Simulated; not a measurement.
# Bands by layer and vacuum level of monolayer SnO, part 3 of 4

Wanted: the bands by layer, the work function or ionisation potential, and valence spectra of monolayer SnO. Spin–orbit coupling is left out of the bands unless a step names it.

DFT, PBEsol, plane-wave PAW, default files, scalar-relativistic.

So far, gap on the k-mesh (eV): step 2 (relaxation) 2.54.

**3. Layer-resolved bands, DOS and potential (continued)**

The intensity has structure finer than the step of the table below, so its rows give means over 1 eV, whole bins alone (the curve runs from -22.5 to 1.41 eV). Peaks (eV: height): O K -7.1: 53.7, -2.4: 99.9, -0.7: 81.4; O K, E along x -7.1: 51.9, -4.8: 86.1, -2.4: 114, -0.8: 91.5; O K, E along y -7.1: 52.5, -4.8: 84.4, -2.4: 103, -0.8: 113; O K, E along z -7.1: 56.9, -4.1: 134, -0.2: 137.

Shapes are the site's partial DOS without matrix elements, which overweights lines from ligand s bands. Table of intensity by emission energy less the core level's binding energy, zero at the valence-band maximum; means over each step; values in % of the unpolarised maximum:

```
emission energy less the core level's binding energy (eV)    O K  O K, E along x  O K, E along y  O K, E along z
                                                      -21  0.866           0.944           0.925           0.729
                                                      -20   1.85            1.98            1.96            1.62
                                                      -19  0.493           0.560           0.563           0.356
                                                      -18  0.544           0.702           0.737           0.194
                                                      -17  0.555           0.710           0.778           0.179
                                                      -16  0.298           0.349           0.366           0.181
                                                      -15  0.237           0.255           0.254           0.203
                                                      -14  0.268           0.283           0.278           0.243
                                                      -13  0.331           0.350           0.341           0.303
                                                      -12  0.437           0.465           0.450           0.396
                                                      -11  0.625           0.675           0.647           0.551
                                                      -10   1.02            1.14            1.08           0.846
                                                       -9   2.54            3.19            2.83            1.61
                                                       -8   15.6            21.4            18.1            7.22
                                                       -7   42.6            43.8            44.1            40.0
                                                       -6   25.8            30.0            30.0            17.5
                                                       -5   70.2            69.1            69.9            71.7
                                                       -4   83.7            62.9            61.5             127
                                                       -3   84.4            79.7            74.3            99.1
                                                       -2   71.4            89.1            83.4            41.6
                                                       -1   67.8            79.7            96.3            27.5
                                                        0   37.8            20.4            22.9            70.1
```

Shapes are the site's partial DOS without matrix elements, which overweights lines from ligand s bands. Emission peaks, by row:

```
          line  energy (eV)  height (%)
           O K       -7.068          54
           O K       -4.718       89.28
           O K       -4.068       90.06
           O K       -3.468       83.78
           O K       -2.368         100
           O K       -1.318       60.16
           O K      -0.7179       81.69
           O K      -0.2179       63.92
O K, E along x       -7.068       52.03
O K, E along x       -6.318       33.89
O K, E along x       -4.818       86.21
O K, E along x       -4.018       69.05
O K, E along x       -2.368       114.1
O K, E along x       -1.318       76.21
O K, E along x      -0.7679       92.02
O K, E along y       -7.068       52.63
O K, E along y       -4.818       84.72
O K, E along y       -4.018       68.04
O K, E along y       -3.168       70.36
O K, E along y       -2.368       102.9
O K, E along y       -1.318       90.27
O K, E along y      -0.7679       113.6
O K, E along z       -7.068       57.35
O K, E along z       -4.068       133.8
O K, E along z       -3.518       134.6
O K, E along z       -2.868       100.3
O K, E along z       -2.418       83.07
O K, E along z      -0.1679         139
```

The spectra weight each projected shell by its atomic cross section (Dirac–Hartree–Slater) and angular factor, for unpolarised light with the analyser at 60° from the beam. Broadening, on top of any smearing of the DOS itself: a Gaussian of 0.15 eV and a Lorentzian of 0.05 eV plus 0.03 times the binding energy (full widths), Fermi edge at 300 K. Each atom is damped by exp[−depth/(λ cos θ)], θ = 0° from the normal, λ from the universal curve. Curves are cut 10 eV under the photon energy, above any shell that the free atom's threshold puts out of reach, or at the lower edge of the window: 11.2 eV at 21.2 eV, 22.5 eV at 100 eV, 22.5 eV at 1486.7 eV and 22.5 eV at 5414.7 eV. Dipole terms alone, which is rough above 3 keV; no background, satellites or final-state effects.

Share of each shell in the spectrum's area (%), by photon energy:

```
shell  21.2 eV  100 eV  1486.7 eV  5414.7 eV
Sn 5s      0.1     1.4        2.7       11.0
Sn 5p      6.1     0.4        1.4        4.0
Sn 4d      0.0    51.2       90.8       79.5
 O 2s      0.0    11.8        4.3        5.3
 O 2p     93.8    35.2        0.7        0.2
```

Cross sections used, in Mb an electron:

```
shell  21.2 eV  100 eV  1486.7 eV  5414.7 eV
Sn 5s   0.0091   0.032     6.1e-4     5.4e-5
Sn 5p     0.64   0.012     3.7e-4     2.2e-5
Sn 4d        -    0.20     0.0037     7.0e-5
 O 2s        -    0.26     9.4e-4     2.4e-5
 O 2p      2.7    0.29     6.3e-5     4.6e-7
```

Regions along c: top from 9.7 to 14.1 Å, middle from 8.3 to 9.5 Å.

States with weight above 0.08 nearest the zero at S of the zone, within the window kept, -6.6 to 6.4 eV (levels that the program groups as degenerate share a row):

```
E (eV)  weight, total  weight, top  weight, middle
 -4.01           1.00         0.14            0.61
 -4.01           1.00         0.11            0.61
 -3.36           1.00         0.02            0.81
 -3.36           1.00         0.08            0.81
 -0.65           1.00         0.58            0.32
 -0.64           1.00         0.05            0.32
  3.01           1.00         0.72            0.20
  3.02           1.00         0.04            0.20
  5.71           1.00         0.42            0.47
  5.72           1.00         0.03            0.47
```

States with weight above 0.08 nearest the zero at Γ of the zone, within the window kept, -6.6 to 6.4 eV (levels that the program groups as degenerate share a row):

```
E (eV)  weight, total  weight, top  weight, middle
 -5.08           1.00         0.06            0.80
 -4.79           1.00         0.07            0.78
 -3.89           1.00         0.40            0.16
 -2.70           1.00         0.04            0.86
 -2.19           1.00         0.08            0.66
 -0.85           1.00         0.02            0.90
 -0.18           1.00         0.28            0.36
  2.81           1.00         0.25            0.41
  3.07           1.00         0.18            0.51
  5.19           1.00         0.13            0.05
```

States with weight above 0.08 nearest the zero at N of the zone, within the window kept, -6.6 to 6.4 eV (levels that the program groups as degenerate share a row):

```
E (eV)  weight, total  weight, top  weight, middle
 -4.41           1.00         0.16            0.50
 -3.77           1.00         0.14            0.53
 -1.68           1.00         0.02            0.92
 -1.16           1.00         0.38            0.21
 -0.51           1.00         0.38            0.21
 -0.42           1.00         0.01            0.93
  2.88           1.00         0.43            0.09
  3.08           1.00         0.39            0.15
  4.96           1.00         0.38            0.20
  5.39           1.00         0.38            0.20
```

States with weight above 0.08 nearest the zero at P of the zone, within the window kept, -6.6 to 6.4 eV (levels that the program groups as degenerate share a row):

```
E (eV)  weight, total  weight, top  weight, middle
 -4.41           1.00         0.16            0.50
 -3.77           1.00         0.14            0.53
 -1.68           1.00         0.02            0.92
 -1.16           1.00         0.38            0.21
 -0.51           1.00         0.38            0.21
 -0.42           1.00         0.01            0.93
  2.88           1.00         0.43            0.09
  3.08           1.00         0.39            0.15
  4.96           1.00         0.38            0.20
  5.39           1.00         0.38            0.20
```

The largest force component on a free atom is 0.041 eV/Å, a little over the usual target of 0.03 eV/Å.

**4. Field of 0.05 V/Å**

A field of 0.05 V/Å is put across the sheet, as a gate would, with the atoms held; the dipole correction keeps the images out.

File input.yaml:

```yaml
crystal:
  lattice:
    - [3.7986313322, 0.0, 0.0]
    - [0.507972433, 3.7645137808, 0.0]
    - [0.0, 0.0, 17.73552]
  atoms:
    - { symbol: Sn, position: [0.0150038025, 0.0150038025, 0.5669429383] }
    - { symbol: O, position: [1.0144012106, 0.5142943021, 0.5009255101] }
    - { symbol: O, position: [0.5142943021, 1.0144012106, 0.5009255101] }
    - { symbol: Sn, position: [0.5153006847, 0.5153006847, 0.4349679835] }
kpoints:
  mp_grid: { grid: [8, 8, 1] }
  band_path:
    path:
      - [[0.5, 0.0, 0.0], [0.0, 0.0, 0.0], [0.5, 0.5, 0.0]]
      - [[0.5, -0.5, 0.0], [0.0, 0.0, 0.0]]
    npoints: 16
scf:
  occupations: { method: fermi_dirac, width: 0.02 }
  n_extra_bands: 8
hamiltonian:
  xc: pbesol
  pseudopotentials: { kind: paw }
output:
  forces: true
  write_potential: true
  volumetric_format: []
  fatbands: true
efield:
  axis: 3
  dipole_correction: true
  amplitude: 0.05
```

Command:

```
$ dft run input.yaml --threads 4 --pin off --max-ram 11264MiB --backend cpu --events-out ev --progress --plain --runs-dir out
```

Numbers of over 12 decimals in the logs are rounded to 6 here.

Log:

```text
[...]
Crystal: 4 atoms, lattice volume = 253.618 Å³
Basis set: ecut = 420 eV, 4975 PW (Γ), exchange–correlation on 54×54×240 points (8 copies of the dense FFT grid, shifted against one another)
Bands: 28, of which v1, the nominal top of the filled ones, is band 20 counted from 1 (19 counted from 0)
Symmetry: 2 space group operations
[...]
k-points: 21 of 64 (time reversal used)
[...]
SCF iter   1: F=—  HF=-13024.520008 eV  |F-HF|=—  |Δ(HF+E_count)|=         —  Δρ=6.79e-2  dr2=1.47e1  ethr=3.10e-3  p=0.020 e·Å  D=1.43e-2 V/Å  ΔV_dip=-0.25 eV  dr2_dipole=1.53e-5  V_vac-E_F(+/−)=5.90/5.39 eV  ⟨swp⟩=8.0  Hψ=3165  notcnv=0
efield: sawtooth ramp at fractional position 0.9510 (placed from the atoms, in the widest stretch of the axis that holds none; the zero of the levels goes with the place), width 0.1000; the density the first Hamiltonian is built on has a dipole p = 0.020 e·Å; the dipole correction subtracts the counter field D = 1.43e-2 V/Å, which shifts the + side's vacuum level by -0.25 eV against the − side's; the planar-averaged density in the ramp window peaks in size at 2.4e-6 e/Å³
[...]
SCF iter   2: F=—  HF=-13022.364953 eV  |F-HF|=—  |Δ(HF+E_count)|=    2.16e0  Δρ=5.94e-2  dr2=7.90e0  ethr=3.10e-3  p=0.018 e·Å  D=1.26e-2 V/Å  ΔV_dip=-0.22 eV  dr2_dipole=1.05e-4  V_vac-E_F(+/−)=2.99/2.45 eV  ⟨swp⟩=5.0  Hψ=1688  notcnv=0  defer=57
[...]
SCF iter  10: F=-13020.780331 eV  HF=-13020.780331 eV  |F-HF|=2.90e-9  |Δ(HF+E_count)|=   7.27e-8  Δρ=1.85e-6  dr2=7.06e-9  ethr=1.91e-10  p=0.020 e·Å  D=1.41e-2 V/Å  ΔV_dip=-0.25 eV  dr2_dipole=2.54e-12  V_vac-E_F(+/−)=4.33/3.81 eV  ⟨swp⟩=8.6  Hψ=4016  notcnv=0
SCF 1 converged in 10 iterations: F = -13020.780331 eV  dr2 = 7.06e-9
[...]
efield: sawtooth ramp at fractional position 0.9510 (kept from the solve that this one continues, or follows in the run), width 0.1000; the density the first Hamiltonian is built on has a dipole p = 0.020 e·Å; the dipole correction subtracts the counter field D = 1.41e-2 V/Å, which shifts the + side's vacuum level by -0.25 eV against the − side's; the planar-averaged density in the ramp window peaks in size at 3.2e-6 e/Å³
WARN: The input density's exchange-correlation potential varies sharply where the density is thin. Do not read a vacuum level from v_tot or v_xc, or from such a field of the output density. On a cell that repeats whose density bears no net charge and no dipole along the vacuum's axis use v_es (v_loc + v_h of the components); under efield.dipole_correction with no amplitude use v_es + v_field, which holds any external [...]
SCF converged after 10 iterations
Free energy (F): -13020.780331 eV
[...]
Internal energy: -13020.780331 eV  (E = F + TS)
E sigma→0 (E₀):  -13020.780331 eV
Fermi energy:    -0.163053 eV
Dipole field:    D = 0.014055 V/Å  (p = 0.019699 e·Å, saw-weighted, corrected)
Work function:   not extracted (applied field tilts the vacuum); planar V_es + V_field profile in the machine report
Levels:          The Fermi level and band energies are counted from a zero that moves with the ramp; work functions are not
[...]
--- Forces (eV/Å), atoms counted from 1 ---
  atom   1  Sn    -0.00833624    -0.00728693     0.04730857
  atom   2  O      0.00883555     0.01120700    -0.01311324
  atom   3  O      0.01228788     0.00725754    -0.01311324
  atom   4  Sn    -0.01278683    -0.01117730    -0.02109321
  max |Σ_I F_I| component: 1.11e-5 eV/Å
--- Band table (eV; the first three rows and the last of 21) ---
  k-point 0: bands = [... 16 lower, -4.1469, -3.6349, -2.2922, -1.6217, 1.3686, 1.6292, 3.6756, 3.8089, ... 4 higher]
  k-point 1: bands = [... 16 lower, -4.0730, -3.7749, -2.4672, -1.5981, 1.7453, 1.9562, 3.2908, 3.8840, ... 4 higher]
  k-point 2: bands = [... 16 lower, -4.2053, -3.9101, -2.7713, -1.5717, 2.3486, 2.5029, 2.6447, 3.8130, ... 4 higher]
  k-point 20: bands = [... 16 lower, -3.1199, -2.6060, -1.9540, -1.8691, 1.4360, 1.6358, 3.5179, 3.9448, ... 4 higher]
```

Wall time 10 s (4 threads of Arm Neoverse V2, shared host); peak memory 0.54 GiB; 40 s of CPU time.

This step gave:

```
free energy                         : -13020.7803 eV
Fermi energy                        : -0.1631 eV
gap on the path                     : 2.503 eV
least direct gap on the path        : 2.575 eV
valence top on path                 : 0 eV
dipole of the cell along the normal : 0.02 e*A
```

Electronic bands along the path, in eV, zero at the valence-band maximum; v1 is the highest filled band, c1 the lowest empty one:

```
    point     v4     v3     v2     v1    c1    c2
        S  -3.37  -3.36  -0.65  -0.64  3.00  3.03
  halfway  -2.76  -2.46  -1.33  -0.13  3.79  3.95
        Γ  -2.70  -2.19  -0.85  -0.18  2.81  3.07
  halfway  -3.08  -1.77  -0.61  -0.32  3.89  4.56
        N  -1.68  -1.16  -0.51  -0.42  2.88  3.08
jump to P  -1.68  -1.16  -0.51  -0.42  2.88  3.08
  halfway  -3.05  -2.09  -1.65   0.00  2.76  4.50
        Γ  -2.70  -2.19  -0.85  -0.18  2.81  3.07
```

The electronic bands as a text plot (rows in eV):

```
    4.4 |                     ++++++                ++++
    4.0 |     ++++           +++++  ++             +    +++
    3.6 |   +++++ ++        +     ++  ++        +++      +++++
    3.2 |+++++     +++++++++        +++ ++++ +++        +   +++++
    2.8 |++          ++++++            +++++++++     +++      +++
    2.5 |                                       +++++
    2.1 |
    1.7 |
    1.3 |
    0.9 |
    0.5 |
    0.2 |                                           *****
   -0.2 | *************************           ******     ********
   -0.6 |*                 *******************
   -1.0 | ***      ********         ********* **              ***
   -1.4 |    ******                *         ********      ***
   -1.8 |                        **     ************ ******
   -2.1 |           *******  ****     **           **************
   -2.5 |    *****************      **              *          **
   -2.9 | *** ***             **** *                 **  ******
   -3.3 |*  **                   *****                 **
   -3.7 |***                   **     *******       *** *
   -4.1 |   **      *******  **              *******     ********
   -4.4 |     ******       **
         S             Γ                 N|P                    Γ
```

Side by side:

```
              quantity  this run  base run  difference
  gap on the path (eV)    2.5033     2.495     0.00830
gap on the k-mesh (eV)    2.5789    2.5790     -7.1e-5
```

The path shows an indirect gap of 2.50 eV (valence top between P and Γ, conduction bottom between P and Γ). The least direct gap is 2.58 eV.

**5. Field of 0.1 V/Å**

A field of 0.1 V/Å is put across the sheet, as a gate would, with the atoms held; the dipole correction keeps the images out.

Changes to input.yaml since step 4:

```diff
@@ -31,2 +31,2 @@
   dipole_correction: true
-  amplitude: 0.05
+  amplitude: 0.1
```

Log:

```text
[...]
Crystal: 4 atoms, lattice volume = 253.618 Å³
Basis set: ecut = 420 eV, 4975 PW (Γ), exchange–correlation on 54×54×240 points (8 copies of the dense FFT grid, shifted against one another)
Bands: 28, of which v1, the nominal top of the filled ones, is band 20 counted from 1 (19 counted from 0)
Symmetry: 2 space group operations
[...]
k-points: 21 of 64 (time reversal used)
[...]
SCF iter   1: F=—  HF=-13024.521387 eV  |F-HF|=—  |Δ(HF+E_count)|=         —  Δρ=6.79e-2  dr2=1.47e1  ethr=3.10e-3  p=0.040 e·Å  D=2.86e-2 V/Å  ΔV_dip=-0.51 eV  dr2_dipole=8.98e-5  V_vac-E_F(+/−)=6.15/5.12 eV  ⟨swp⟩=8.1  Hψ=3169  notcnv=0
[...]
SCF iter  11: F=-13020.781798 eV  HF=-13020.781798 eV  |F-HF|=2.00e-9  |Δ(HF+E_count)|=   2.47e-8  Δρ=8.46e-7  dr2=2.41e-9  ethr=2.50e-10  p=0.039 e·Å  D=2.78e-2 V/Å  ΔV_dip=-0.49 eV  dr2_dipole=6.65e-12  V_vac-E_F(+/−)=4.57/3.53 eV  ⟨swp⟩=19.3  Hψ=5225  notcnv=0
SCF 1 converged in 11 iterations: F = -13020.781798 eV  dr2 = 2.41e-9
[...]
SCF converged after 11 iterations
Free energy (F): -13020.781798 eV
[...]
Internal energy: -13020.781798 eV  (E = F + TS)
E sigma→0 (E₀):  -13020.781798 eV
Fermi energy:    -0.163755 eV
Dipole field:    D = 0.027805 V/Å  (p = 0.038971 e·Å, saw-weighted, corrected)
Work function:   not extracted (applied field tilts the vacuum); planar V_es + V_field profile in the machine report
[...]
--- Forces (eV/Å), atoms counted from 1 ---
  atom   1  Sn    -0.00835842    -0.00730632     0.06787967
  atom   2  O      0.00880628     0.01123544    -0.03341696
  atom   3  O      0.01231215     0.00722472    -0.03341696
  atom   4  Sn    -0.01275983    -0.01115369    -0.00105492
  max |Σ_I F_I| component: 9.17e-6 eV/Å
--- Band table (eV; the first three rows and the last of 21) ---
  k-point 0: bands = [... 16 lower, -4.1476, -3.6356, -2.2928, -1.6224, 1.3633, 1.6317, 3.5518, 3.8082, ... 4 higher]
  k-point 1: bands = [... 16 lower, -4.0736, -3.7756, -2.4679, -1.5987, 1.7380, 1.9600, 3.2868, 3.7625, ... 4 higher]
  k-point 2: bands = [... 16 lower, -4.2059, -3.9108, -2.7720, -1.5722, 2.3468, 2.4905, 2.6532, 3.8113, ... 4 higher]
  k-point 20: bands = [... 16 lower, -3.1206, -2.6071, -1.9540, -1.8698, 1.4351, 1.6350, 3.5174, 3.9443, ... 4 higher]
```

Elapsed: 9.6 s, on 4 threads; peak memory 0.55 GiB; 37 s of CPU time.

This step gave:

```yaml
free_energy: -13020.7818 eV
fermi_energy: -0.1638 eV
least_direct_gap_on_the_path: 2.574 eV
dipole_of_the_cell_along_the_normal: 0.039 e*A
```

Electronic bands along the path, in eV, zero at the valence-band maximum; v1 is the highest filled band, c1 the lowest empty one:

```
    point     v4     v3     v2     v1    c1    c2
        S  -3.37  -3.36  -0.66  -0.62  2.98  3.04
  halfway  -2.76  -2.46  -1.33  -0.13  3.79  3.94
        Γ  -2.70  -2.19  -0.85  -0.18  2.81  3.08
  halfway  -3.08  -1.77  -0.61  -0.32  3.89  4.55
        N  -1.68  -1.16  -0.51  -0.42  2.88  3.08
jump to P  -1.68  -1.16  -0.51  -0.42  2.88  3.08
  halfway  -3.05  -2.09  -1.65   0.00  2.76  4.49
        Γ  -2.70  -2.19  -0.85  -0.18  2.81  3.08
```

The electronic bands as a text plot (rows in eV):

```
    4.4 |                     ++++++                ++++
    4.0 |     ++++           +++++  ++             +    +++
    3.6 |   ++++  ++        +     ++  ++        +++      +++++
    3.2 |+++++     +++++++++        ++++++++++++        +   +++++
    2.8 |++          ++++++             ++++++++     +++      +++
    2.4 |                                       +++++
    2.1 |
    1.7 |
    1.3 |
    0.9 |
    0.5 |
    0.2 |                                           *****
   -0.2 | *************************          *******     ********
   -0.6 |*                 *******************
   -1.0 | ***      ********         ********* **              ***
   -1.4 |    ******               **         ********      ***
   -1.8 |                        *      ************ ******
   -2.1 |           *******  ****     **           **************
   -2.5 |    *****************      **              *          **
   -2.9 | *** ***             **** *                 **  ******
   -3.3 |*  **                   *****                 **
   -3.7 |***                   **     *******       *** *
   -4.1 |   **      *******  **              *******     ********
   -4.4 |     ******       **
         S             Γ                 N|P                    Γ
```

Side by side:

```
              quantity  this run  base run  difference
  gap on the path (eV)    2.5029     2.495     0.00790
gap on the k-mesh (eV)    2.5785    2.5790     -4.6e-4
```

The value for the gap on the k-mesh stays at 2.58 eV, as in step 4 (changed since: field along the normal (V/Å) 0.1).

(Continued in part 4 of 4.)

[Logs are printed without paths, hosts, clocks, repeated set-up lines and the standing remarks that a program may print on its own settings, such as how far it seeks lower states.]

[Hosts, paths, dates, database ids (printed as entryN), source tags and the programs' standing remarks are cut or masked in the printed files.]

[Maps of the electrostatic potential energy from the program leave out the sawtooth potential of an applied field or a dipole correction, so their vacuum need not be flat; work functions include it.]
